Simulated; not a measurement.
An input for the program (BiSI (Pnma)):

```yaml
crystal:
  lattice:
    - [8.46, 0.0, 0.0]
    - [0.0, 4.14, 0.0]
    - [0.0, 0.0, 10.15]
  atoms:
    - { symbol: Bi, position: [0.1320060228, 0.25, 0.874917619] }
    - { symbol: Bi, position: [0.8679939772, 0.75, 0.125082381] }
    - { symbol: Bi, position: [0.6320060228, 0.25, 0.625082381] }
    - { symbol: Bi, position: [0.3679939772, 0.75, 0.374917619] }
    - { symbol: S, position: [0.8388815485, 0.25, 0.9515667505] }
    - { symbol: S, position: [0.1611184515, 0.75, 0.0484332495] }
    - { symbol: S, position: [0.3388815485, 0.25, 0.5484332495] }
    - { symbol: S, position: [0.6611184515, 0.75, 0.4515667505] }
    - { symbol: I, position: [0.5138404912, 0.25, 0.1697353841] }
    - { symbol: I, position: [0.4861595088, 0.75, 0.8302646159] }
    - { symbol: I, position: [1.0138404912, 0.25, 0.3302646159] }
    - { symbol: I, position: [-0.0138404912, 0.75, 0.6697353841] }
kpoints:
  mp_grid: { grid: [2, 4, 2] }
hamiltonian:
  xc: lda
  pseudopotentials: { kind: paw, source: dft }
scf:
  occupations: { method: fixed }
gw:
  n_empty_bands: 1482
  ecut_chi: 150.0
  qp_bands: [v4, c4]
  qp_kpoints: band_edges
  screening: { model: contour_deformation }
```

The database entry behind the starting cell differs from later determinations by our own check (about 0.6 % short), so it need not match the best structure at ambient conditions.

```sh
dft run input.yaml --threads 16 --pin off --max-ram 82944MiB --backend cuda --events-out ev --progress --plain --runs-dir out --devices 1 --max-vram 78GiB
```

**Question.** Estimate wall time and host memory on 1 × NVIDIA GB200 (shared by 2 runs) with 16 threads of Arm Neoverse V2, shared host.

It took 2.2 min; on shared hardware allow 65 s to 4.3 min. Peak host memory was 8.6 GiB. The sizes that set the cost: 9589 plane waves a state, 12 irreducible k points, 1574 bands summed, 1477 plane waves in the screening and 9 SCF cycles.

The screening grows as filled bands × empty bands × pairs of k points, times the square of the screening basis for the matrix.

[Paths, hosts, dates, memory and timing lines, banners, echoed tables and standing remarks are left out of the program output.]

[Logs are printed without paths, hosts, clocks, repeated set-up lines and the standing remarks that a program may print on its own settings, such as how far it seeks lower states.]

[Runs of the session that timed out or met a known fault of the program may be left out.]

[Cells called generated may have been cut or substituted from an entry of the Crystallography Open Database or the Materials Project.]

[Hosts, paths, dates, database ids (printed as entryN), source tags and the programs' standing remarks are cut or masked in the printed files.]
